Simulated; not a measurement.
System: ZnS (F-43m), space group F-43m.

```
Zn S
1.0
     0.00000    2.72180    2.72180
     2.72180    0.00000    2.72180
     2.72180    2.72180    0.00000
Zn S
1 1
Direct
  0.25000 0.25000 0.25000
  0.00000 0.00000 0.00000
```

Level of theory: DFT PBE, scalar-relativistic, plane waves, PAW. Settings: cutoff 420 eV, 8×8×8 k-mesh, fixed occupations.

Without the LO-TO term. Patterns of degenerate modes are one choice out of their space.

The database entry behind the starting cell differs from later determinations by our own check (about 0.1 % short), so it need not match the best structure at ambient conditions.

Question: What does the calculation give for the vibrational modes at Γ?

2 atoms give 6 modes, of which three are translations at zero and 3 are optical. In the optical mode the centre of mass rests, so S takes the share M(Zn)/(M(S) + M(Zn)) = 67 % of the kinetic energy. The highest mode in this list at Γ, 260.0 cm⁻¹, has its largest share on S (67 % of the kinetic energy).

Without the LO-TO term. The modes at Γ (shares of kinetic energy by element, %):

| mode | frequency (cm⁻¹) | symmetry | Zn % | S % |
| --- | --- | --- | --- | --- |
| 1 | 0.0 | acoustic | 67 | 33 |
| 2 | 0.0 | acoustic | 67 | 33 |
| 3 | 0.0 | acoustic | 67 | 33 |
| 4 | 260.0 | T2 | 33 | 67 |
| 5 | 260.0 | T2 | 33 | 67 |
| 6 | 260.0 | T2 | 33 | 67 |

Displacements in mode 6 (260.0 cm⁻¹), the largest set to 1:
```
Zn1  0.00  0.40 -0.49
S2   0.00 -0.81  1.00
```

The run (DFPT phonons, PBE, ZnS, 2 atoms, k-mesh 8×8×8, cutoff 420 eV) took 2.5 s on 4 threads of Arm Neoverse V2, shared host.

[Logs are printed without paths, hosts, clocks, repeated set-up lines and the standing remarks that a program may print on its own settings, such as how far it seeks lower states.]

[Hosts, paths, dates, database ids (printed as entryN), source tags and the programs' standing remarks are cut or masked in the printed files.]
